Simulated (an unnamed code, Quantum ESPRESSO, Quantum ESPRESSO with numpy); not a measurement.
# BeSe: band edges in two programs, part 3 of 4

Wanted: the same band-edge quantities of BeSe from two programs at one cell.

Quantum ESPRESSO 7.5 and the unnamed code; DFT LDA, scalar-relativistic, plane waves, GBRV ultrasoft pseudopotentials (the session's first sound run).

So far, gap on the ground-state mesh (eV): step 2 (ground state, Quantum ESPRESSO) 2.39.

The database entry behind the starting cell differs from later determinations by our own check (about 1.3 % short), so it need not match the best structure at ambient conditions.

## 6. Deformation potentials, Quantum ESPRESSO

Levels of different cells share no zero. Differences between bands need none; single edges are taken against the potential at the nuclei and a deep semicore band.

This step gave:

```yaml
bulk_modulus: 84.4 GPa
conduction_volume_potential: 4.543 eV, from the deepest semicore band
valence_volume_potential: 2.327 eV, from the deepest semicore band
c11: 138.5 GPa
c12: 57 GPa
c44: 70.7 GPa
shear_deformation_potential_b: -1.865 eV (Bir-Pikus, valence band at Γ)
shear_deformation_potential_d: -4.798 eV (Bir-Pikus, valence band at Γ)
u_of_the_x_valleys: 7.204 eV, Herring-Vogt Xi_u of that conduction valley
effective_acoustic_potentials: 6.66, 6.85 eV, electrons and holes, as the scattering model takes them: the volume part, with a shear part where a uniaxial potential or b and d were obtained; below cubic symmetry the r.m.s. over the strain directions that were run, each counted once
volume_deformation_potential_of_the_gap: 2.216 eV, dE_gap/dlnV
pressure_coefficient_of_the_gap: -26.3 meV/GPa
```

Central differences at +-0.01; hydro per unit volume strain; trig: xy = yz = xz; mean over a degenerate set; potential at the nuclei: smooth potential under a Gaussian of 0.2 Å, mean over atoms; neither reference gives absolute potentials. Deformation, by row:

| strain | band | point | kx (Å⁻¹) | ky (Å⁻¹) | kz (Å⁻¹) | dE/d(strain), from the electrostatic potential at the nuclei (eV) | the same from the deepest semicore band (eV) | lowest branch less the mean (eV) | highest branch less the mean (eV) |
| --- | --- | --- | --- | --- | --- | --- | --- | --- | --- |
| hydro | conduction | X | -1.236 | 0 | 0 | 2.963 | 4.543 | - | - |
| hydro | valence | Γ | 0 | 0 | 0 | 0.747 | 2.327 | 0 | 0 |
| zz | conduction | X | -1.236 | 0 | 0 | 0.561 | 2.144 | - | - |
| zz | conduction | X | 0 | 0 | -1.236 | 7.766 | 9.349 | - | - |
| zz | valence | Γ | 0 | 0 | 0 | 0.749 | 2.332 | -3.731 | 1.865 |
| trig | conduction | X | -1.236 | 0 | 0 | 0.047 | 0.043 | - | - |
| trig | valence | Γ | 0 | 0 | 0 | -0.002 | -0.006 | -16.62 | 8.31 |

One per cent more volume, by uniform scaling, moves the gap of 2.39 eV by +22 meV.

## 7. Zone-centre phonons and dielectric response, Quantum ESPRESSO

The response to fields and displacements at Γ gives ε∞, the Born charges and the optical modes.

This step: DFT LDA, scalar-relativistic, plane waves, GBRV ultrasoft pseudopotentials (Quantum ESPRESSO 7.5).

File ph.in:

```
phonons
&inputph
   prefix = 'x'
   outdir = './tmp'
   fildyn = 'g.dyn'
   tr2_ph = 1.0d-16
   epsil = .true.
/
0.000000000 0.000000000 0.000000000
```

File scf.in:

```
&control
   calculation = 'scf'
   prefix = 'x'
   outdir = './tmp'
   pseudo_dir = './pseudo'
   tprnfor = .true.
   tstress = .true.
/
&system
   ibrav = 0
   nat = 2
   ntyp = 2
   ecutwfc = 45.0
   ecutrho = 270.0
   occupations = 'fixed'
   nbnd = 7
/
&electrons
   conv_thr = 1.0d-12
   mixing_beta = 0.7
   electron_maxstep = 100
/
ATOMIC_SPECIES
 Be      9.0122  Be.upf
 Se     78.9710  Se.upf
CELL_PARAMETERS angstrom
     0.000000000    2.542290231    2.542290231
     2.542290231    0.000000000    2.542290231
     2.542290231    2.542290231    0.000000000
ATOMIC_POSITIONS crystal
 Be     0.000000000   0.000000000   0.000000000
 Se     0.250000000   0.250000000   0.250000000
K_POINTS automatic
 8 8 8 0 0 0
```

Run with:

```
> OMP_NUM_THREADS=1 mpirun -n 4 ph.x -nk 4 -in ph.in > ph.out
```

Output:

```text
[banner, memory and clock lines left out]
Program PHONON v.7.5

     ./tmp/x.save/

     IMPORTANT: XC functional enforced from input :
     Exchange-correlation= PZ
                           (   1   1   0   0   0   0   0)
     Any further DFT definition will be discarded
     Please, verify this is what you really want

     G-vector sticks info

     Reading collected, re-writing distributed wavefunctions in ./tmp/

     Number and degeneracy of irreps per q-point
       N         xq(1)         xq(2)         xq(3)   N irreps
       1   0.000000000   0.000000000   0.000000000       2
        3   3

     Calculation of q =    0.0000000   0.0000000   0.0000000

     phonons

     bravais-lattice index     =            0
     lattice parameter (alat)  =       6.7942  a.u.
     unit-cell volume          =     221.7696 (a.u.)^3
     number of atoms/cell      =            2
     number of atomic types    =            2
     kinetic-energy cut-off    =      45.0000  Ry
     charge density cut-off    =     270.0000  Ry
     convergence threshold     =      1.0E-16
     beta                      =       0.7000
     number of iterations used =            4
     Exchange-correlation= PZ
                           (   1   1   0   0   0   0   0)

     celldm(1)=    6.79421  celldm(2)=    0.00000  celldm(3)=    0.00000
     celldm(4)=    0.00000  celldm(5)=    0.00000  celldm(6)=    0.00000

     crystal axes: (cart. coord. in units of alat)
               a(1) = (  0.0000  0.7071  0.7071 )
               a(2) = (  0.7071  0.0000  0.7071 )
               a(3) = (  0.7071  0.7071  0.0000 )

     reciprocal axes: (cart. coord. in units 2 pi/alat)
               b(1) = ( -0.7071  0.7071  0.7071 )
               b(2) = (  0.7071 -0.7071  0.7071 )
               b(3) = (  0.7071  0.7071 -0.7071 )

     Atoms inside the unit cell:

     Cartesian axes

     site n.  atom      mass           positions (alat units)
        1  Be      9.0122   tau(    1) = (    0.00000    0.00000    0.00000  )
        2  Se     78.9710   tau(    2) = (    0.35355    0.35355    0.35355  )

     Computing dynamical matrix for
                    q = (   0.0000000   0.0000000   0.0000000 )

     25 Sym.Ops. (with q -> -q+G )

     G cutoff =  315.7054  (  16529 G-vectors)     FFT grid: ( 36, 36, 36)
     G cutoff =  210.4703  (   9185 G-vectors)  smooth grid: ( 30, 30, 30)
     number of k points=    29
                       cart. coord. in units 2pi/alat
        k(    1) = (   0.0000000   0.0000000   0.0000000), wk =   0.0039062
        k(    2) = (   0.0883883   0.0883883  -0.0883883), wk =   0.0312500
        k(    3) = (   0.1767767   0.1767767  -0.1767767), wk =   0.0312500
        k(    4) = (   0.2651650   0.2651650  -0.2651650), wk =   0.0312500
        k(    5) = (  -0.3535534  -0.3535534   0.3535534), wk =   0.0156250
        k(    6) = (   0.1767767   0.0000000   0.0000000), wk =   0.0234375
        k(    7) = (   0.2651650   0.0883883  -0.0883883), wk =   0.0937500
        k(    8) = (   0.3535534   0.1767767  -0.1767767), wk =   0.0937500
        k(    9) = (  -0.2651650  -0.4419417   0.4419417), wk =   0.0937500
        k(   10) = (  -0.1767767  -0.3535534   0.3535534), wk =   0.0937500
        k(   11) = (  -0.0883883  -0.2651650   0.2651650), wk =   0.0937500
        k(   12) = (   0.0000000  -0.1767767   0.1767767), wk =   0.0468750
        k(   13) = (   0.3535534   0.0000000   0.0000000), wk =   0.0234375
        k(   14) = (   0.4419417   0.0883883  -0.0883883), wk =   0.0937500
        k(   15) = (  -0.1767767  -0.5303301   0.5303301), wk =   0.0937500
        k(   16) = (  -0.0883883  -0.4419417   0.4419417), wk =   0.0937500
[...]
k(   22) = (   0.3535534   0.1767767   0.0000000), wk =   0.0937500
        k(   23) = (  -0.2651650  -0.4419417   0.6187184), wk =   0.1875000
        k(   24) = (  -0.1767767  -0.3535534   0.5303301), wk =   0.0937500
        k(   25) = (  -0.1767767  -0.5303301   0.7071068), wk =   0.0937500
        k(   26) = (  -0.0883883  -0.4419417   0.6187184), wk =   0.1875000
        k(   27) = (   0.0000000  -0.3535534   0.5303301), wk =   0.0937500
        k(   28) = (  -0.7071068   0.1767767  -0.0000000), wk =   0.0468750
        k(   29) = (  -0.7071068   0.3535534   0.0000000), wk =   0.0234375

     PseudoPot. # 1 for Be read from file:
     ./pseudo/Be.upf
     Pseudo is Ultrasoft, Zval =  4.0
     Using radial grid of  769 points,  6 beta functions with:
                l(1) =   0
                l(2) =   0
                l(3) =   0
                l(4) =   1
                l(5) =   1
                l(6) =   2
     Q(r) pseudized with 10 coefficients,  rinner =    1.000   1.000   1.000
                                                       1.000   1.000

     PseudoPot. # 2 for Se read from file:
     ./pseudo/Se.upf
     Pseudo is Ultrasoft + core correction, Zval =  6.0
     Using radial grid of  877 points,  6 beta functions with:
                l(1) =   0
                l(2) =   0
                l(3) =   1
                l(4) =   1
                l(5) =   2
                l(6) =   2
     Q(r) pseudized with  8 coefficients,  rinner =    1.300   1.300   1.300
                                                       1.300   1.300

     Mode symmetry, T_d (-43m)  point group:

     Electric field:
     Dielectric constant
     Born effective charges as d Force / d E

     Atomic displacements:
     There are    2 irreducible representations

     Representation     1      3 modes -  To be done

     Representation     2      3 modes -  To be done

     Alpha used in Ewald sum =   2.8000

     Electric Fields Calculation

      thresh= 1.000E-02 alpha_mix =  0.700 |ddv_scf|^2 =  2.424E-07

      thresh= 4.924E-05 alpha_mix =  0.700 |ddv_scf|^2 =  8.100E-09

      thresh= 9.000E-06 alpha_mix =  0.700 |ddv_scf|^2 =  8.274E-11

      thresh= 9.096E-07 alpha_mix =  0.700 |ddv_scf|^2 =  4.604E-13

      thresh= 6.785E-08 alpha_mix =  0.700 |ddv_scf|^2 =  7.001E-15

      thresh= 8.367E-09 alpha_mix =  0.700 |ddv_scf|^2 =  1.258E-17

     End of electric fields calculation

          Dielectric constant in cartesian axis

          (       6.196414378       0.000000000       0.000000000 )
          (       0.000000000       6.196414378       0.000000000 )
          (       0.000000000       0.000000000       6.196414378 )

          Effective charges (d Force / dE) in cartesian axis without acoustic sum rule applied (asr)

           atom    1  Be    Mean Z*:        1.49162
      Ex  (        1.49162        0.00000       -0.00000 )
      Ey  (        0.00000        1.49162       -0.00000 )
      Ez  (       -0.00000       -0.00000        1.49162 )
           atom    2  Se    Mean Z*:       -1.49414
      Ex  (       -1.49414       -0.00000       -0.00000 )
      Ey  (       -0.00000       -1.49414       -0.00000 )
      Ez  (       -0.00000       -0.00000       -1.49414 )

          Effective charges Sum: Mean:       -0.00252
             -0.00252       -0.00000       -0.00000
             -0.00000       -0.00252       -0.00000
             -0.00000       -0.00000       -0.00252

          Effective charges (d Force / dE) in cartesian axis with asr applied:
           atom    1  Be    Mean Z*:        1.49288
      E*x (        1.49288        0.00000        0.00000 )
      E*y (        0.00000        1.49288        0.00000 )
      E*z (        0.00000        0.00000        1.49288 )
           atom    2  Se    Mean Z*:       -1.49288
      E*x (       -1.49288       -0.00000       -0.00000 )
      E*y (       -0.00000       -1.49288       -0.00000 )
      E*z (       -0.00000       -0.00000       -1.49288 )

     Representation #   1 modes #   1   2   3

     Self-consistent Calculation

      thresh= 1.000E-02 alpha_mix =  0.700 |ddv_scf|^2 =  9.315E-08

      thresh= 3.052E-05 alpha_mix =  0.700 |ddv_scf|^2 =  4.525E-09

      thresh= 6.727E-06 alpha_mix =  0.700 |ddv_scf|^2 =  2.114E-10

      thresh= 1.454E-06 alpha_mix =  0.700 |ddv_scf|^2 =  8.679E-13

      thresh= 9.316E-08 alpha_mix =  0.700 |ddv_scf|^2 =  9.470E-15

      thresh= 9.732E-09 alpha_mix =  0.700 |ddv_scf|^2 =  5.092E-17

     End of self-consistent calculation

     Convergence has been achieved

     Representation #   2 modes #   4   5   6

     Self-consistent Calculation

      thresh= 1.000E-02 alpha_mix =  0.700 |ddv_scf|^2 =  2.765E-07

      thresh= 5.259E-05 alpha_mix =  0.700 |ddv_scf|^2 =  4.936E-09

      thresh= 7.026E-06 alpha_mix =  0.700 |ddv_scf|^2 =  2.035E-10

      thresh= 1.427E-06 alpha_mix =  0.700 |ddv_scf|^2 =  3.146E-12

      thresh= 1.774E-07 alpha_mix =  0.700 |ddv_scf|^2 =  6.504E-14

      thresh= 2.550E-08 alpha_mix =  0.700 |ddv_scf|^2 =  4.404E-16

      thresh= 2.098E-09 alpha_mix =  0.700 |ddv_scf|^2 =  1.811E-17

     End of self-consistent calculation

     Convergence has been achieved

     Number of q in the star =    1
     List of q in the star:
          1   0.000000000   0.000000000   0.000000000

          Dielectric constant in cartesian axis

          (       6.196414378       0.000000000       0.000000000 )
          (       0.000000000       6.196414378       0.000000000 )
          (       0.000000000       0.000000000       6.196414378 )

          Effective charges (d Force / dE) in cartesian axis without acoustic sum rule applied (asr)

           atom    1  Be    Mean Z*:        1.49162
      Ex  (        1.49162        0.00000       -0.00000 )
      Ey  (        0.00000        1.49162       -0.00000 )
      Ez  (       -0.00000       -0.00000        1.49162 )
           atom    2  Se    Mean Z*:       -1.49414
      Ex  (       -1.49414       -0.00000       -0.00000 )
      Ey  (       -0.00000       -1.49414       -0.00000 )
      Ez  (       -0.00000       -0.00000       -1.49414 )

          Effective charges Sum: Mean:       -0.00252
             -0.00252       -0.00000       -0.00000
             -0.00000       -0.00252       -0.00000
             -0.00000       -0.00000       -0.00252

          Effective charges (d Force / dE) in cartesian axis with asr applied:
           atom    1  Be    Mean Z*:        1.49288
      E*x (        1.49288        0.00000        0.00000 )
      E*y (        0.00000        1.49288        0.00000 )
      E*z (        0.00000        0.00000        1.49288 )
           atom    2  Se    Mean Z*:       -1.49288
      E*x (       -1.49288       -0.00000       -0.00000 )
      E*y (       -0.00000       -1.49288       -0.00000 )
      E*z (       -0.00000       -0.00000       -1.49288 )

     Diagonalizing the dynamical matrix

     q = (    0.000000000   0.000000000   0.000000000 )

 **************************************************************************
     freq (    1) =      -0.074224 [THz] =      -2.475861 [cm-1]
     freq (    2) =      -0.074224 [THz] =      -2.475861 [cm-1]
     freq (    3) =      -0.074224 [THz] =      -2.475861 [cm-1]
     freq (    4) =      15.682019 [THz] =     523.095846 [cm-1]
     freq (    5) =      15.682019 [THz] =     523.095846 [cm-1]
     freq (    6) =      15.682019 [THz] =     523.095846 [cm-1]
 **************************************************************************

     Mode symmetry, T_d (-43m)  point group:

     freq (   1-   3) =         -2.5  [cm-1]   --> T_2  G_15 P_4   I+R
     freq (   4-   6) =        523.1  [cm-1]   --> T_2  G_15 P_4   I+R
```

Hardware: 4 MPI ranks of Arm Neoverse V2, shared host.

Numbers from this step:

```yaml
gamma_frequencies: -2.48, -2.48, -2.48, 523.1, 523.1, 523.1 cm⁻¹ (negative: imaginary), no sum rule, no LO-TO term
gamma_symmetry: T_2 G_15 P_4 I+R, T_2 G_15 P_4 I+R, T_2 G_15 P_4 I+R, T_2 G_15 P_4 I+R, T_2 G_15 P_4 I+R, T_2 G_15 P_4 I+R
```

ε∞:

```
6.20 0.00 0.00
0.00 6.20 0.00
0.00 0.00 6.20
```

Born charge (rows field, columns displacement), before the sum rule (e), principal values of the symmetric part by kind of site:

| atom | atoms with these values | low | middle | high | mean |
| --- | --- | --- | --- | --- | --- |
| Be1 | 1 | 1.49 | 1.49 | 1.49 | 1.49 |
| Se2 | 1 | -1.49 | -1.49 | -1.49 | -1.49 |

In full for Se2:

```
-1.49  0.00  0.00
 0.00 -1.49  0.00
 0.00  0.00 -1.49
```

Normalised displacements of the dynamical-matrix file; no sum rule. Modes at Γ, with each element's share of the kinetic energy:

| mode | frequency (cm⁻¹) | symmetry | Be % | Se % |
| --- | --- | --- | --- | --- |
| 1 | -2.5 | T_2 G_15 P_4 I+R | 10 | 90 |
| 2 | -2.5 | T_2 G_15 P_4 I+R | 10 | 90 |
| 3 | -2.5 | T_2 G_15 P_4 I+R | 10 | 90 |
| 4 | 523.1 | T_2 G_15 P_4 I+R | 90 | 10 |
| 5 | 523.1 | T_2 G_15 P_4 I+R | 90 | 10 |
| 6 | 523.1 | T_2 G_15 P_4 I+R | 90 | 10 |

Displacements in mode 5 (523.1 cm⁻¹), the largest set to 1:
```
Be1  0.00  0.00 -1.00
Se2  0.00  0.00  0.11
```

The ε∞ is isotropic, 6.20. Mean Born charge (rows field, columns displacement), before the sum rule: Be1 1.49, Se2 -1.49 e.

## 8. Modes, infrared intensities and the static constant, Quantum ESPRESSO

The dynamical matrix is diagonalised with the sum rule, and the modes' dipoles give the ionic part of the static constant.

File dynmat.in:

```
&input
   fildyn = 'g.dyn'
   asr = 'simple'
   fileig = 'dynmat.eig'
   lperm = .true.
/
```

Run with:

```
> dynmat.x -in dynmat.in > dynmat.out
```

Output:

```text
[banner, memory and clock lines left out]
Program DYNMAT v.7.5

     Reading Dynamical Matrix from file g.dyn
     ...Force constants read
     ...epsilon and Z* read
     A direction for q was not specified:TO-LO splitting will be absent

     Polarizability (A^3 units)
     multiply by 0.366014 for Clausius-Mossotti correction
        13.589369    0.000000    0.000000
         0.000000   13.589369    0.000000
         0.000000    0.000000   13.589369

     IR activities are in (D/A)^2/amu units

# mode   [cm-1]    [THz]      IR
    1     -0.00   -0.0000    0.0000
    2      0.00    0.0000    0.0000
    3      0.00    0.0000    0.0000
    4    522.93   15.6772    6.3565
    5    522.93   15.6772    6.3565
    6    522.93   15.6772    6.3565

Electronic dielectric permittivity tensor (relative, adimensional)
         6.196414    0.000000    0.000000
         0.000000    6.196414    0.000000
         0.000000    0.000000    6.196414

 ... with zone-center polar mode contributions
         7.705011   -0.000000    0.000000
        -0.000000    7.705011   -0.000000
         0.000000   -0.000000    7.705011
```

Numbers from this step:

```
frequencies : 0, 0, 0, 522.9, 522.9, 522.9 cm⁻¹
```

Unit eigenvectors of the mass-weighted matrix after the sum rule; no LO-TO term. The modes at Γ (shares of kinetic energy by element, %):

| mode | frequency (cm⁻¹) | symmetry | Be % | Se % |
| --- | --- | --- | --- | --- |
| 1 | 0.0 | T_2 G_15 P_4 I+R | 10 | 90 |
| 2 | 0.0 | T_2 G_15 P_4 I+R | 10 | 90 |
| 3 | 0.0 | T_2 G_15 P_4 I+R | 10 | 90 |
| 4 | 522.9 | T_2 G_15 P_4 I+R | 90 | 10 |
| 5 | 522.9 | T_2 G_15 P_4 I+R | 90 | 10 |
| 6 | 522.9 | T_2 G_15 P_4 I+R | 90 | 10 |

Each mode apart, no LO-TO term. Lines of the infrared spectrum (strongest = 100):

| position (cm⁻¹) | lines merged | label | IR intensity, relative |
| --- | --- | --- | --- |
| 523 | 3 | T_2 G_15 P_4 I+R | 100 |

ε₀ (ions relaxed, fixed cell):

```
7.71 0.00 0.00
0.00 7.71 0.00
0.00 0.00 7.71
```

The highest mode in this list at Γ, 522.9 cm⁻¹, is mostly motion of Be (90 % of the kinetic energy). The strongest infrared line lies at 523 cm⁻¹ (T_2 G_15 P_4 I+R).

[end of part 3 of 4]

[Launcher and loader lines and one remark on files are left out of these logs.]

[Logs are printed without paths, hosts, clocks, repeated set-up lines and the standing remarks that a program may print on its own settings, such as how far it seeks lower states.]

[Hosts, paths, dates, database ids (printed as entryN), source tags and the programs' standing remarks are cut or masked in the printed files.]
